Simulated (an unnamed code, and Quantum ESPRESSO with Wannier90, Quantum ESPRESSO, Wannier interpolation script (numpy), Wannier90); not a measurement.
**VS2: Hall conductivities by two programs**

The same cell of VS2 goes through two programs. Which numbers are robust?

Method: PBE, plane waves, spinors with spin–orbit coupling; Wannier interpolation on the unnamed code's states, and Quantum ESPRESSO with Wannier90.

## Step 1: The structure

Symmetry: R-3m, No. 166, trigonal system. Conventional cell: a = 3.269 Å, b = 3.269 Å, c = 18.424 Å, α = 90.00°, β = 90.00°, γ = 120.00°. V has 6 S at 2.36 Å nearest. Nearest to S lie 3 V at 2.36 Å. Farther neighbours and most contacts between anions are not listed.

The cell is taken from the Materials Project. The cell comes from a database of computed structures and need not be a phase that has been made.

## Step 2: Self-consistent run, the unnamed code

Without spin–orbit coupling the anomalous Hall conductivity of a collinear magnet vanishes, so the run uses two-component states. It also sets the energy scale for the windows of the Wannier step. With the coupling on, the direction of the moments lowers the symmetry and decides which components may be finite. A path through the zone is solved too, as a test for the model.

Starting order: parallel moments, majority spin along (0.00, 0.00, 1.00).

Contents of input.yaml:

```yaml
crystal:
  lattice:
    - [1.6342749416, 0.9435490774, 6.1413421183]
    - [-1.6342749416, 0.9435490774, 6.1413421183]
    - [0.0, -1.8870981549, 6.1413421183]
  atoms:
    - { symbol: V, position: [0.0, 0.0, 0.0], spin: 2.0, spin_axis: [0.0, 0.0, 1.0] }
    - { symbol: S, position: [0.74390663, 0.74390663, 0.74390663] }
    - { symbol: S, position: [0.25609337, 0.25609337, 0.25609337] }
kpoints:
  mp_grid: { grid: [8, 8, 8] }
  band_path:
    path:
      - [0.0, 0.0, 0.0]
      - [0.5, 0.5, 0.5]
      - [0.8175967246, 0.1824032754, 0.5]
      - [0.5, -0.1824032754, 0.1824032754]
      - [0.5, 0.0, 0.0]
      - [0.0, 0.0, 0.0]
    npoints: 15
scf:
  occupations: { method: fermi_dirac, width: 0.05 }
  n_extra_bands: 13
  max_iter: 120
hamiltonian:
  xc: pbe
  pseudopotentials: { kind: nc_fr }
magnetization:
  noncollinear: true
  spin_orbit: true
basis:
  ecutwfc: 910.0
output:
  write_bands: true
  eigenvalues: true
checkpoint:
  write: ck
```

Started as:

```
> dft run input.yaml --threads 4 --pin off --max-ram 9216MiB --backend cpu --events-out ev --progress --plain --runs-dir out
```

Numbers of over 12 decimals in the logs are rounded to 6 here.

The log of the run:

```text
Warning: basis.ecutwfc = 910 eV is below the records' recommended 1142.878222 eV, and the density's cutoff is lower with it unless basis.ecutrho_ratio is high enough to keep the records' density cutoff: compare with a run at a higher cutoff
[...]
k-point 0: bands = [... 21 lower, 7.2276, 7.6321, 7.9496, 8.0267, 8.0400, 8.1038, 8.1042, 8.1172, ... 9 higher]
  k-point 1: bands = [... 21 lower, 7.1011, 7.1235, 7.1843, 7.4739, 8.2261, 8.2943, 8.4370, 8.8422, ... 9 higher]
  k-point 2: bands = [... 21 lower, 6.5690, 6.6782, 6.6965, 7.2072, 7.9726, 8.5687, 8.6028, 9.1861, ... 9 higher]
  k-point 64: bands = [... 21 lower, 7.2333, 7.8793, 7.9579, 7.9684, 8.0468, 8.0992, 8.1092, 8.1852, ... 9 higher]
[key lines of the parts left out:]
SCF converged after 18 iterations
Magnetization: |M| = 0.7241 μB,  M = (+0.0000, -0.0000, +0.7241) μB
Free energy (F): -2611.377491 eV
Fermi energy:    7.901681 eV
```

Elapsed: 67 s, on 4 threads of Arm Neoverse V1, shared host; peak memory 1 GiB.

This step gave:

* Fermi energy: 7.902 eV
* magnetization: 0.7241 μB

The largest moment ends at 0.69 μB, far under the largest typed one.

The cutoff lies under the one recommended for these potentials, to save time; total energies need not be converged at it.

## Step 3: Wannier functions

Hall sums need up to millions of k-points, far too many to solve directly. Wannier functions carry the Hamiltonian from a coarse mesh to any point. States in the frozen window are kept exactly on the mesh, and the wide outer window gives the s and p orbitals states to project on.

Trial orbitals: V 4s, V 3d, S 3s and S 3p (28 spinor functions). The windows are counted from the Fermi energy of the run before: outer to 13.2 eV above it, frozen to 3.0 eV.

input.yaml, the sections that differ from step 2:

```yaml
kpoints:
  mp_grid: { grid: [8, 8, 8] }
checkpoint:
  read: ck
  post_process_only: true
output:
  wannier:
    kmesh: [5, 5, 5]
    projections:
      - { species: V, l: s, shell: 4 }
      - { species: V, l: d, shell: 3 }
      - { species: S, l: s, shell: 3 }
      - { species: S, l: p, shell: 3 }
    seedname: w
    disentanglement: { window: [-6.62, 21.05], frozen_window: [-6.62, 10.9] }
# crystal, scf, hamiltonian, magnetization, basis: as in step 2
```

The log of the run:

```text
[...]
Crystal: 3 atoms, lattice volume = 56.820 Å³
Basis set: ecut = 910 eV, 3517 PW (Γ), FFT grids on a1−a3, a2−a3, a3
Bands: 38, of which v1, the nominal top of the filled ones, is band 25 counted from 1 (24 counted from 0)
Symmetry: 6 space group operations + 6 with time reversal
[...]
k-points: 65 of 512 (time reversal used)
[...]
--- Band table (eV; the first three rows and the last of 65) ---
  k-point 0: bands = [... 21 lower, 7.2276, 7.6321, 7.9496, 8.0267, 8.0400, 8.1038, 8.1042, 8.1172, ... 9 higher]
  k-point 1: bands = [... 21 lower, 7.1011, 7.1235, 7.1843, 7.4739, 8.2261, 8.2943, 8.4370, 8.8422, ... 9 higher]
  k-point 2: bands = [... 21 lower, 6.5690, 6.6782, 6.6965, 7.2072, 7.9726, 8.5687, 8.6028, 9.1861, ... 9 higher]
  k-point 64: bands = [... 21 lower, 7.2333, 7.8793, 7.9579, 7.9684, 8.0468, 8.0992, 8.1092, 8.1852, ... 9 higher]
[key lines of the parts left out:]
Magnetization: |M| = 0.7241 μB,  M = (+0.0000, -0.0000, +0.7241) μB
Free energy (F): -2611.377491 eV
Fermi energy:    7.901681 eV
```

It took 55 s on 4 threads; peak memory 1.2 GiB.

The run warns that some states missed the solver's threshold; the test on the path below shows whether that reached the model.

The run wrote the overlaps, projections and energies for the next step.

## Step 4: Sums over the zone

Now the model is summed over the zone. Several meshes show the convergence; the finer ones use the symmetry of the state to skip equivalent points.

A script picks the subspace from the projections, lowers the spread by a short descent, and takes spin and orbital operators from the orthonormalised projections. Pairs of states closer than 0.02 eV are damped in the spin and orbital sums (the key broadening serves the optics alone). Meshes are rounded to multiples of the Wannier mesh, and the results are averaged over the point group, which imposes its zeros and equalities. The tops of the windows are set anew from the energies on the Wannier mesh. Vectors are given as (σ_yz, σ_zx, σ_xy). The axis is that of the majority spin, which the programs print as a positive magnetization (up less down electrons); the magnetic moment of electrons points against their spin, so papers that count along it give the other sign.

Contents of berry.in:

```
seed = w
model = projections
fermi_energy = 7.90168
temperature = 300
threads = 4
electrons = 17
moments = 0.000 0.000 0.686  -0.000 -0.000 -0.017  0.000 -0.000 -0.017
meshes = 30 30 30  60 60 60  90 90 90
reduce_mesh = true
outer_window = -6.62 20.63
frozen_window = -6.62 10.90
subspace_iterations = 15
spread_steps = 150
start = atomic
broadening = 0.05
plane = -0.5 -0.0 -0.5  1 0 0  0 0 1
plane_points = 61
node_window = 0.2
node_mesh = 14
tight_binding_limit = true
bands_file = bands.tsv
path = 0 0 0  0.5 0.5 0.5  0.81759672 0.18240328 0.5  0.5 -0.18240328 0.18240328  0.5 -0 0  0 0 0
check_window = 1.5
```

Started as:

```
> python berry.py berry.in
```

The log of the run:

```text
Wannier interpolation of Berry-phase quantities

 bands 54, functions 28, k-points 125 (5 5 5), neighbours 8
 states in the outer window: 36 to 45; frozen: 22 to 25
 subspace: Omega_I = 31.3695 A^2 after 15 iterations; least singular value of the projections 2.40e-01; spread descent 150 steps; share on the trial orbitals 0.9855
 total spread 37.1494 A^2
   n      centre (A)                     spread (A^2)
   1    0.0000    0.0000    0.0000     4.0702
   2    0.0000    0.0000    0.0000     4.3241
   3    0.0000    0.0000    0.0000     0.8997
   4    0.0000    0.0000    0.0000     0.9871
   5    0.0000    0.0000    0.0000     0.8870
   6    0.0000    0.0000    0.0000     0.9276
[...]
sums are averaged over 12 operations of the point group (6 with time reversal)
 Fermi level of the model for 17 electrons at 300 K: 7.8638 eV (-38 meV from the typed one)

 bands on the path within 1.5 eV of the Fermi level: miss against the run's own, r.m.s. 9.6 meV, largest 48 meV (1168 levels)
 model ready after 22 s

 anomalous Hall conductivity at the Fermi level (S/cm)
   mesh            T = 0: yz          zx          xy    |  T: yz          zx          xy       seconds   points summed
   30   30   30          0.0         0.0       -45.4  |         0.0         0.0       -77.8      10.6     27000
   60   60   60          0.0         0.0       -98.7  |         0.0         0.0      -108.3       9.5     23625
   90   90   90          0.0         0.0       -85.8  |         0.0         0.0      -103.7      28.3     72500
 mesh 30 30 30: spin Hall z:xy x:yz y:zx      18.4     -49.4      -1.0; orbital    -771.4     -23.7    2103.3; Nernst   0.000   0.000   1.241
 mesh 60 60 60: spin Hall z:xy x:yz y:zx       9.1     -40.4      -1.2; orbital    -774.6     -23.8    2124.8; Nernst   0.000   0.000   1.319
 mesh 90 90 90: spin Hall z:xy x:yz y:zx      10.1     -38.6      -1.2; orbital    -773.1     -23.9    2118.5; Nernst   0.000   0.000   1.509
 without the off-diagonal position elements, mesh 60 60 60, at T:         0.0         0.0      -107.5
 largest part removed by the averaging on the shifted mesh 30 30 30 (noise of model and mesh): ahc 3, shc 14, ohc 24

 at the Fermi level, T = 300 K: states below 17.000, density of states 1.295 /eV a cell
 anomalous Nernst conductivity yz zx xy (A/(m K)):     0.000     0.000     1.509
 plasma energies xx yy zz (eV):    2.916    2.916    0.652
 spin moment of the model (muB):    0.000    0.000    0.725
 orbital moment about the atoms (muB):   0.0000   0.0000  -0.0116
 spin Hall conductivity ((hbar/e) S/cm); rows current, columns field
   x        -3.8        0.0        0.0
             0.0        3.8      -38.6
             0.0        1.2        0.0
   y         0.0        3.8       38.6
             3.8        0.0        0.0
            -1.2        0.0        0.0
   z         0.0       10.1        0.0
           -10.1        0.0        0.0
             0.0        0.0        0.0
 orbital (atom-centred) Hall conductivity ((hbar/e) S/cm); rows current, columns field
   x        -3.7        0.0        0.0
             0.0        3.7      -23.9
             0.0    -2118.5        0.0
   y         0.0        3.7       23.9
             3.7        0.0        0.0
          2118.5        0.0        0.0
   z         0.0     -773.1        0.0
           773.1        0.0        0.0
             0.0        0.0        0.0
[...]
curvature map on 61 x 61 points: largest |Omega| x y z (A^2)        1.0        1.0       14.5

 touching points of neighbouring bands within 0.2 eV: 3 found (3 s; the search isn't exhaustive)
    k (fractional)              lower band  E-EF (eV)  Chern number
   0.2302   0.2302   0.2302       16       0.131       -1
   0.2386   0.2386   0.2386       17       0.142       +1
  -0.2386  -0.2386  -0.2386       17       0.142       -1

 done after 84 s
```

Elapsed: 84 s, on 4 threads; peak memory 0.43 GiB; 4.3 min of CPU time.

Counting electrons on the dense mesh moves the Fermi energy by -38 meV from the typed one; the mesh and smearing of the self-consistent run and the miss of the model all enter. All sums of the script use the moved value.

The model follows the run's bands within 1.5 eV of the Fermi energy to 9.6 meV r.m.s. and 48 meV at worst, inside the 50 and 400 meV that were set as limits.

On the meshes from coarse to fine the Hall conductivity along the spin axis at 300 K reads -78, -108 and -104 S/cm. The last step changes it by about 4 %.

On the meshes from coarse to fine the spin Hall component z:xy at 300 K reads 18, 9 and 10 (hbar/e) S/cm. The value is small, and the last step changes it by about 1.

T = 300 K, mesh [90, 90, 90]. Table of anomalous Hall conductivity, xy by shift of the Fermi energy, zero at the neutral filling:

```csv
shift of the Fermi energy (eV),"anomalous Hall conductivity, xy (S/cm)"
-1.50,-104
-1.40,-22.3
-1.30,15.2
-1.20,-25.7
-1.10,-90.4
-1.00,-110
-0.90,-25.6
-0.80,23.8
-0.65,72.8
-0.55,75.6
-0.45,83.1
-0.35,69.9
-0.25,57.3
-0.15,72.3
-0.05,-9.9
0.00,-104
0.05,-215
0.15,-283
0.25,-115
0.35,-63.3
0.45,21.8
0.55,532
0.65,415
0.80,35.3
0.90,-20.2
1.00,-79.1
1.10,-30.1
1.20,-14.1
1.30,-184
1.40,-609
1.50,-137
```

T = 300 K, mesh [90, 90, 90]. Table of spin Hall conductivity, z:xy by shift of the Fermi energy, zero at the neutral filling:

```csv
shift of the Fermi energy (eV),"spin Hall conductivity, z:xy ((hbar/e) S/cm)"
-1.50,-13.5
-1.35,52.8
-1.20,56.5
-1.05,47.4
-0.95,44.9
-0.80,49.9
-0.65,26.1
-0.50,27.5
-0.35,29.4
-0.20,40.6
-0.05,26.1
0.00,10.1
0.05,13.9
0.20,83.9
0.35,111
0.50,33.4
0.65,-23.2
0.80,5.5
0.95,-24.4
1.05,-23.2
1.20,-13.8
1.35,-249
1.50,-69.7
```

## Step 5: SCF on spinors, Quantum ESPRESSO

The second program starts from the same cell and the same pattern of moments (typed as fractions of the valence charge, somewhat larger).

Starting order: parallel moments, majority spin along (0.00, 0.00, 1.00).

Contents of scf.in:

```
&control
  calculation = 'scf', prefix = 'w', outdir = './tmp', pseudo_dir = './pseudo'
/
&system
  ibrav = 0, nat = 3, ntyp = 2
  ecutwfc = 71
  occupations = 'smearing', smearing = 'fd', degauss = 0.003675
  nbnd = 39
  noncolin = .true., lspinorb = .true.
  starting_magnetization(1) = 0.231, angle1(1) = 0.0000, angle2(1) = 0.0000
/
&electrons
  conv_thr = 1e-09, mixing_beta = 0.4, mixing_mode = 'plain', electron_maxstep = 100
/
CELL_PARAMETERS angstrom
 1.63427494 0.94354908 6.14134212
 -1.63427494 0.94354908 6.14134212
 0.00000000 -1.88709815 6.14134212
ATOMIC_SPECIES
 V 1.0 V.upf
 S 1.0 S.upf
ATOMIC_POSITIONS crystal
 V 0.00000000 0.00000000 0.00000000
 S 0.74390663 0.74390663 0.74390663
 S 0.25609337 0.25609337 0.25609337
K_POINTS automatic
 8 8 8 0 0 0
```

Started as:

```
> OMP_NUM_THREADS=1 mpirun -n 4 pw.x -nk 4 -in scf.in > scf.out
```

The log of the run:

```text
[excerpt: banner, timings and solver notes left out]
Program PWSCF v.7.5 starts
     bravais-lattice index     =            0
     lattice parameter (alat)  =      12.1410  a.u.
     unit-cell volume          =     383.4430 (a.u.)^3
     number of atoms/cell      =            3
     number of atomic types    =            2
     number of electrons       =        25.00
     number of Kohn-Sham states=           39
[...]
Called by *egterg:
     Called by h_psi:
     General routines
     Parallel routines
=------------------------------------------------------------------------------=
   JOB DONE.
=------------------------------------------------------------------------------=
=------------------------------------------------------------------------------=
   JOB DONE.
=------------------------------------------------------------------------------=
[key lines of the parts left out:]
total magnetization       =     0.00     0.00     0.72 Bohr mag/cell
!    total energy              =    -191.93474727 Ry
the Fermi energy is     7.9008 ev
convergence has been achieved in  15 iterations
```

This step gave:

* Fermi energy: 7.901 eV
* magnetization: 0, 0, 0.72 μB
* absolute magnetization: 1 μB

The largest moment ends at 0.69 μB, far under the largest typed one.

## Step 6: Non-self-consistent run

This interface needs every point of a uniform mesh, without symmetry, and many empty states for the outer window.

Contents of nscf.in:

```
&control
  calculation = 'nscf', prefix = 'w', outdir = './tmp', pseudo_dir = './pseudo', verbosity = 'low'
/
&system
  ibrav = 0, nat = 3, ntyp = 2
  ecutwfc = 71
  occupations = 'smearing', smearing = 'fd', degauss = 0.003675
  nbnd = 52
  noncolin = .true., lspinorb = .true.
  starting_magnetization(1) = 0.231, angle1(1) = 0.0000, angle2(1) = 0.0000
  nosym = .true., noinv = .true.
/
&electrons
  conv_thr = 1e-09, mixing_beta = 0.4, mixing_mode = 'plain', electron_maxstep = 100, diago_full_acc = .true.
/
CELL_PARAMETERS angstrom
 1.63427494 0.94354908 6.14134212
 -1.63427494 0.94354908 6.14134212
 0.00000000 -1.88709815 6.14134212
ATOMIC_SPECIES
 V 1.0 V.upf
 S 1.0 S.upf
ATOMIC_POSITIONS crystal
 V 0.00000000 0.00000000 0.00000000
 S 0.74390663 0.74390663 0.74390663
 S 0.25609337 0.25609337 0.25609337
K_POINTS crystal
125
 0.0000000000 0.0000000000 0.0000000000 0.00800000
 0.0000000000 0.0000000000 0.2000000000 0.00800000
 0.0000000000 0.0000000000 0.4000000000 0.00800000
 ... (the rest of the uniform mesh)
```

Started as:

```
> OMP_NUM_THREADS=1 mpirun -n 4 pw.x -nk 4 -in nscf.in > nscf.out
```

The log of the run:

```text
[excerpt: banner, timings and solver notes left out]
[banner, memory and clock lines left out]
     bravais-lattice index     =            0
     lattice parameter (alat)  =      12.1410  a.u.
     unit-cell volume          =     383.4430 (a.u.)^3
     number of atoms/cell      =            3
     number of atomic types    =            2
     number of electrons       =        25.00
     number of Kohn-Sham states=           52
     kinetic-energy cutoff     =      71.0000  Ry
     charge density cutoff     =     284.0000  Ry
[...]
./tmp/w.save/charge-density
     Starting wfcs are   36 randomized atomic wfcs +   16 random wfcs
     Band Structure Calculation
     c_bands:  1 eigenvalues not converged
     c_bands:  1 eigenvalues not converged
     End of band structure calculation
     Number of k-points >= 100: set verbosity='high' to print the bands.
     the Fermi energy is     7.8390 ev
     (compare with:     7.9008 eV, computed in scf)
     XML data file, pseudopotentials, collected wavefunctions
```

## Step 7: Overlaps, projections and spin matrices

Overlaps between neighbouring points give spreads and the position operator; the spin matrices serve the spin current.

Contents of pw2wan.in:

```
&inputpp
  outdir = './tmp', prefix = 'w', seedname = 'w'
  write_mmn = .true., write_amn = .true., write_spn = .true., spn_formatted = .true.
/
```

Started as:

```
> OMP_NUM_THREADS=1 mpirun -n 4 pw2wannier90.x -in pw2wan.in > pw2wannier90.out
```

The log of the run:

```text
[excerpt: banner, timings and solver notes left out]
[banner, memory and clock lines left out]
     Reading nscf_save data
     ./tmp/w.save/
     IMPORTANT: XC functional enforced from input :
     Exchange-correlation= PBE
                           (   1   4   3   4   0   0   0)
     Any further DFT definition will be discarded
     Please, verify this is what you really want
     Reading collected, re-writing distributed wavefunctions
      Spin CASE ( non-collinear )
  Wannier mode is: standalone
  -----------------
  *** Reading nnkp
  -----------------
[...]
0.000000    0.000000    0.000000  2  1  1    1.000000
[... cut ...]
  *** Compute  A projections
  Number of local k points =      125
  AMN calculated
  ---------------
  *** Compute  M
  ---------------
  Number of local k points =      125
  MMN calculated
  ------------------
  *** Compute  Spin
  ------------------
  Number of local k points =      125
  SPIN calculated
  *** Orbital terms are not computed
  *** SHC terms are not computed
  ----------------
  *** Write bands
  ----------------
  *** Plot info is not printed
  *** Parity info is not printed
  ------------
  *** Stop pp
  ------------
     Internal routines:
     Internal routines:
```

[end of part 1 of 2]

[Logs and program files are shortened in this print: banners, set-up blocks, solver, clock and traceback lines can be left out without a mark of their own.]

[Logs are printed without paths, hosts, clocks, repeated set-up lines and the standing remarks that a program may print on its own settings, such as how far it seeks lower states.]

[Hosts, paths, dates, database ids (printed as entryN), source tags and the programs' standing remarks are cut or masked in the printed files.]

[Where a cell is said to come from a database of computed structures, the database is the Materials Project.]

[Lattice constants of own cells that a recipe calls measured were typed without a cited source.]
